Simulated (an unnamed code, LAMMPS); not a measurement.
# Free surface of aqueous N(CH3)4+ and OH-, 6.6 mol of salt per kg of water at 400 K (221 atoms): cost and accuracy of settings

One fixed geometry of free surface of aqueous N(CH3)4+ and OH-, 6.6 mol of salt per kg of water at 400 K (221 atoms) is solved on a ladder of settings. A setting counts as converged where the r.m.s. difference of forces stays under 1 % of the r.m.s. force.

Method: Kohn-Sham DFT, PBE+D3(BJ), PAW (set soft_2), plane waves, in the unnamed code.

This is a report of a sequence of runs, with most program output left out.

## 1. Starting point

The cell holds 221 atoms: 20 C, 5 N, 149 H and 47 O. Its edges and angles: a = 11.708 Å, b = 11.708 Å, c = 26.471 Å, α = 90.0°, β = 90.0°, γ = 90.0°. 42 H2O, 5 N(CH3)4+, 5 OH- placed at random, at 1.01 g/cm³, as a film with 12 Å of vacuum; overlaps pushed apart, then 10 ps at 440 K with MMFF94 bonds, angles, torsions, charges and radii (Halgren, J. Comput. Chem. 17, 490 (1996)) in harmonic and 12-6 forms; SPC/E water (Berendsen, Grigera and Straatsma, J. Phys. Chem. 91, 6269 (1987)). Snapshot after 20 ps at 400 K and fixed volume. Vacuum lies along c.

Before any run, some limits are plain. The network of contacts between molecules at the start is that of the classical potential that made the cell, and needn't be the one that DFT or experiment would give. The concentration wasn't checked against solubility and may exceed it. Beside vacuum, support functions can miss their usual error bounds without a warning. Sampling is at Γ alone, for a cell whose shortest periodic width is 12 Å.

## 2. How the cell was made

A classical potential makes the cell.

This step: classical MD, MMFF94 bonds, angles, torsions, charges and radii (Halgren, J. Comput. Chem. 17, 490 (1996)) in harmonic and 12-6 forms; SPC/E water (Berendsen, Grigera and Straatsma, J. Phys. Chem. 91, 6269 (1987)) (LAMMPS 22 Jul 2025 - Update 4).

Contents of in.lmp:

```
# free surface of aqueous N(CH3)4+ and OH-, 6.6 mol of salt per kg of water
units real
atom_style full
boundary p p p
bond_style harmonic
angle_style harmonic
dihedral_style opls
improper_style harmonic
special_bonds lj 0 0 0.5 coul 0 0 0.75
read_data data.lmp
neigh_modify delay 0 every 1 check yes one 4000
comm_modify cutoff 12.0
timestep 0.5
thermo_style custom step time temp pe press density
thermo_modify norm yes
# push overlapping molecules apart
pair_style soft 2.6
pair_coeff * * 0.0
variable a equal ramp(1,60)
fix ad all adapt 1 pair soft a * * v_a
velocity all create 440 553458 mom yes dist gaussian
fix lim all nve/limit 0.03
fix lan all langevin 440 440 50 553459 zero yes
thermo 1000
run 3000 post no
unfix ad
pair_style lj/cut/coul/long 9.0
pair_modify mix arithmetic
pair_coeff 1 1 0.0678 3.3680   # C
pair_coeff 2 2 0.0721 3.3270   # N
pair_coeff 3 3 0.0216 2.5400   # H
pair_coeff 4 4 0.1553 3.1660   # O
pair_coeff 5 5 0.0000 1.0000   # H
pair_coeff 6 6 0.0763 3.6820   # O
# [... 20 lines left out ...]
compute msd all msd com yes
thermo 5000
fix md all nvt temp 400 400 100
run 20000 post no
print "== T400: mean square displacement over the hold $(c_msd[4]:%.2f) A^2"
unfix md
uncompute msd
write_dump all custom T400.dump id type xs ys zs modify sort id
```

Run with:

```sh
lmp -in in.lmp -log none -nocite
```

The input also reads data.lmp (atoms, bonds and types; not printed here).

## 3. Plane-wave single point

The first run fixes the reference, at a cutoff of 420 eV.

Contents of input.yaml:

```yaml
crystal:
  lattice:
    - [11.70752, 0.0, 0.0]
    - [0.0, 11.70752, 0.0]
    - [0.0, 0.0, 26.47101]
  atoms:
    - { symbol: C, position: [0.40249, 0.63202, 0.7536] }
    - { symbol: "N", position: [0.47676, 0.56936, 0.71488] }
    - { symbol: C, position: [0.46455, 0.62237, 0.66243] }
    - { symbol: C, position: [0.60086, 0.58063, 0.73218] }
    - { symbol: C, position: [0.44446, 0.44923, 0.71354] }
    - { symbol: H, position: [0.4477, 0.71644, 0.7586] }
    - { symbol: H, position: [0.40717, 0.58286, 0.78653] }
    - { symbol: H, position: [0.31889, 0.63906, 0.73405] }
    - { symbol: H, position: [0.51088, 0.57665, 0.63472] }
    - { symbol: H, position: [0.49072, 0.71832, 0.66766] }
    - { symbol: H, position: [0.37577, 0.62872, 0.64831] }
    - { symbol: H, position: [0.6046, 0.57324, 0.77287] }
    - { symbol: H, position: [0.64328, 0.65875, 0.71761] }
    - { symbol: H, position: [0.64687, 0.5079, 0.71711] }
    - { symbol: H, position: [0.35458, 0.43404, 0.71626] }
    - { symbol: H, position: [0.48657, 0.40799, 0.74417] }
    - { symbol: H, position: [0.48442, 0.41211, 0.68038] }
    - { symbol: C, position: [0.22175, 0.93963, 0.31876] }
    - { symbol: "N", position: [0.17153, 0.86462, 0.27832] }
    - { symbol: C, position: [0.24487, 0.83362, 0.23297] }
    - { symbol: C, position: [0.12105, 0.75979, 0.30156] }
    - { symbol: C, position: [0.07007, 0.9319, 0.25734] }
    - { symbol: H, position: [0.28458, 0.88215, 0.33374] }
    - { symbol: H, position: [0.15834, 0.95568, 0.34866] }
    - { symbol: H, position: [0.25483, 0.01947, 0.299] }
    - { symbol: H, position: [0.3137, 0.76911, 0.24416] }
    - { symbol: H, position: [0.28624, 0.91427, 0.22386] }
    - { symbol: H, position: [0.19612, 0.79792, 0.2012] }
    - { symbol: H, position: [0.19808, 0.6985, 0.30392] }
    - { symbol: H, position: [0.0549, 0.73088, 0.27348] }
    - { symbol: H, position: [0.0709, 0.76945, 0.33598] }
    - { symbol: H, position: [0.0805, 0.02077, 0.25723] }
    [... 183 atom lines left out ...]
    - { symbol: O, position: [0.86629, 0.70984, 0.70242] }
    - { symbol: H, position: [0.87839, 0.77015, 0.72958] }
    - { symbol: O, position: [0.48245, 0.00348, 0.53547] }
    - { symbol: H, position: [0.52523, 0.06769, 0.52595] }
    - { symbol: O, position: [0.03054, 0.40357, 0.48434] }
    - { symbol: H, position: [0.01331, 0.48598, 0.48466] }
kpoints:
  mp_grid: { grid: [1, 1, 1] }
hamiltonian:
  xc: pbe
  dispersion: d3bj
scf:
  occupations: { method: fixed }
output:
  forces: true
  populations: true
  dos:
    method: { smearing: { sigma: 0.15 } }
    de: 0.1
    projected: { site_lists: { C: [C], H: [H], "N": ["N"], O: [O] } }
  eigenvalues: true
  write_density: true
  write_potential: true
  volumetric_format: npy
```

Run with:

```sh
dft run input.yaml --threads 8 --pin off --max-ram 15872MiB --backend cpu --events-out ev --progress --plain --runs-dir out
```

Elapsed: 30 s, on 8 threads of Intel Xeon Platinum 8488C (Sapphire Rapids), shared host; peak memory 4.9 GiB.

The program notes that the exchange-correlation potential is rough where the density is thin.

The run gave:

```yaml
free_energy: -35998.8527 eV
free_energy_per_atom: -162.8907 eV/atom
scf_cycles: 9
r_m_s_force_component: 0.7798 eV/Å
longest_force: 4.937 eV/Å
fermi_energy: -2.737 eV
spacing_of_highest_filled_and_lowest_empty_level: 3.069 eV
spilling_of_the_projection: 0.01256
```

The r.m.s. force component of 0.78 eV/Å sets the scale for the differences below.

## 4. Support functions medium

With localised support functions most steps grow linearly with size, though the diagonalisation grows faster unless the density matrix is cut; this run measures error and cost at this size. Besides, the program derives a nominal cutoff of 464 eV for this run, against the reference's 420.

This step: Kohn-Sham DFT, PBE+D3(BJ), PAW (set soft_2), localised support functions (medium) (unnamed code).

Changes to input.yaml since step 3:

```diff
@@ -14,2 +14,5 @@
   occupations: { method: fixed }
+  eigensolver: { kind: { support_functions: { accuracy: medium } } }
+  mixing: { beta: 0.2 }
+  max_iter: 150
 output:
@@ -22,4 +25 @@
   eigenvalues: true
-  write_density: true
-  write_potential: true
-  volumetric_format: npy
```

Wall time 2.1 min (8 threads); peak memory 7.3 GiB.

The program notes that the band table was not solved further than the SCF left it and it switched symmetry off.

Keys that differ from the reference: support_functions.accuracy = "medium", scf.max_iter = 150 and scf.mixing.beta = 0.2.

Forces differ from the reference by 11 meV/Å r.m.s., 1.3 % of their size, over a tolerance of 1 %; the energy by -4.9 meV/atom. It took 2.1 min and 15 cycles; the reference's time can't be set against it, since the two runs asked for unlike analyses.

## 5. Dispersion off

The dispersion term is taken out, to show its share in the forces. Such a term doesn't depend on the density, so the levels stay.

This step: Kohn-Sham DFT, PBE, PAW (set soft_2), plane waves (unnamed code).

Changes to input.yaml since step 4:

```diff
@@ -11,8 +11,4 @@
   xc: pbe
-  dispersion: d3bj
 scf:
   occupations: { method: fixed }
-  eigensolver: { kind: { support_functions: { accuracy: medium } } }
-  mixing: { beta: 0.2 }
-  max_iter: 150
 output:
```

Wall time 25 s (8 threads); peak memory 4.8 GiB; 3 min of CPU time.

Forces differ from the reference by 6.2 meV/Å r.m.s., 0.79 % of their size.

## 6. Cutoff 300 eV

The basis is cut, and this run measures the price in accuracy. It goes from 420 to 300 eV.

This step: Kohn-Sham DFT, PBE+D3(BJ), PAW (set soft_2), plane waves (unnamed code).

input.yaml, the sections that differ from step 5:

```yaml
hamiltonian:
  xc: pbe
  dispersion: d3bj
output:
  forces: true
  populations: intrinsic
  dos:
    method: { smearing: { sigma: 0.1 } }
    de: 0.1
    projected: { site_lists: { C: [C], H: [H], "N": ["N"], O: [O] } }
  eigenvalues: true
basis:
  ecutwfc: "300 eV"
# crystal, kpoints, scf: as in step 5
```

Run time: 16 s. Hardware: 8 threads; peak memory 3.2 GiB.

The program notes that the cutoff lies under the one recommended for these potentials.

Forces differ from the reference by 42 meV/Å r.m.s., 5.4 % of their size, far over a tolerance of 1 %; the energy by +139 meV/atom and the gap by -0.019 eV. The setting is coarser than the default on purpose.

## 7. Functional r2SCAN+D3(BJ) (500 eV)

The meta-GGA r2SCAN uses the kinetic energy density as well as the density and its gradient. Besides, the parameters of the dispersion term change with the functional and the cutoff goes from 420 to 500 eV.

This step: Kohn-Sham DFT, r2SCAN+D3(BJ), PAW (set soft_2), plane waves (unnamed code).

Changes to input.yaml since step 6:

```diff
@@ -10,3 +10,3 @@
 hamiltonian:
-  xc: pbe
+  xc: r2scan
   dispersion: d3bj
@@ -16,3 +16,3 @@
   forces: true
-  populations: intrinsic
+  populations: true
   dos:
@@ -22,3 +22 @@
   eigenvalues: true
-basis:
-  ecutwfc: "300 eV"
```

Wall time 56 s (8 threads); peak memory 10 GiB.

Notices of the run: dispersion damping borrowed.

Forces differ from the reference by 222 meV/Å r.m.s., 28 % of their size; the gap by +0.56 eV. It took 56 s and 9 cycles; the reference's time can't be set against it, since the two runs asked for unlike analyses.

## 8. Another try, on a changed input

A doubtful change is made on purpose, to see how the program answers.

This step: Kohn-Sham DFT, PBE+D3(BJ), PAW (set soft_2), plane waves (unnamed code).

input.yaml, the sections that differ from step 7:

```yaml
hamiltonian:
  xc: pbe
  dispersion: d3bj
scf:
  occupations: { method: fixed }
  mixing: { algorithm: anderson, beta: 1.5, ndim: 1, preconditioner: none }
  max_iter: 50
output:
  forces: true
# crystal, kpoints: as in step 7
```

The job ended after 0.03 s (8 threads; peak memory 0.043 GiB).

The run ended with an error.

The program's message: “Error: invalid value for `scf.mixing.beta`: must be finite and in (0, 1]; got 1.5”

The fault in the input: mixing far too strong (scf.mixing.algorithm = "anderson", scf.mixing.beta = 1.5, scf.mixing.ndim = 1 and scf.mixing.preconditioner = "none"). The fix is to take out scf.mixing.algorithm and take out scf.mixing.beta.

## 9. Another setting: hamiltonian.xc = "pbesol"

PBEsol restores the gradient expansion of exchange for slowly varying densities and usually gives shorter bonds in solids than PBE. Changed here: hamiltonian.xc = "pbesol".

This step: Kohn-Sham DFT, PBEsol+D3(BJ), PAW (set soft_2), plane waves (unnamed code).

input.yaml, the sections that differ from step 8:

```yaml
hamiltonian:
  xc: pbesol
  dispersion: d3bj
scf:
  occupations: { method: fixed }
output:
  forces: true
  populations: true
  dos:
    method: { smearing: { sigma: 0.15 } }
    de: 0.1
    projected: { site_lists: { C: [C], H: [H], "N": ["N"], O: [O] } }
  eigenvalues: true
# crystal, kpoints: as in step 8
```

Elapsed: 28 s, on 8 threads; peak memory 4.8 GiB.

Forces differ from the reference by 116 meV/Å r.m.s., 15 % of their size; the gap by +0.061 eV.

## 10. The ladder side by side

Each row is set against the plane-wave reference (Kohn-Sham DFT, PBE+D3(BJ), PAW (set soft_2), plane waves; r.m.s. force component 0.780 eV/Å). Energies are set beside the reference only for runs with its functional, potentials and electron count. Times are for 8 threads of Intel Xeon Platinum 8488C (Sapphire Rapids), shared host. The reference's time includes grids, which some other runs skip.

| run | Δ force, r.m.s. (meV/Å) | share of r.m.s. force (%) | Δ energy (meV/atom) | Δ gap (eV) | cycles | time | host memory (GiB) |
| --- | --- | --- | --- | --- | --- | --- | --- |
| reference | - | - | - | - | 9 | 30 s | 4.9 |
| support functions medium | 10.5 | 1.35 | -4.89 | 7.0e-4 | 15 | 2.1 min | 7.3 |
| dispersion off | 6.18 | 0.792 | - | 0 | 9 | 25 s | 4.8 |
| cutoff 300 eV | 42.4 | 5.43 | 139 | -0.0195 | 9 | 16 s | 3.2 |
| functional r2SCAN+D3(BJ) (500 eV) | 222 | 28.4 | - | 0.562 | 9 | 56 s | 10 |
| hamiltonian.xc = "pbesol" | 116 | 14.8 | - | 0.0615 | 9 | 28 s | 4.8 |

[end of part 1 of 2]

[Logs are printed without paths, hosts, clocks, repeated set-up lines and the standing remarks that a program may print on its own settings, such as how far it seeks lower states.]

[Hosts, paths, dates, database ids (printed as entryN), source tags and the programs' standing remarks are cut or masked in the printed files.]

[The MMFF94 radii named for the starting cell were scaled by 0.96; in molecules described by MMFF94, hydrogen bound to N, O or S took a small fixed 12-6 site in their place.]
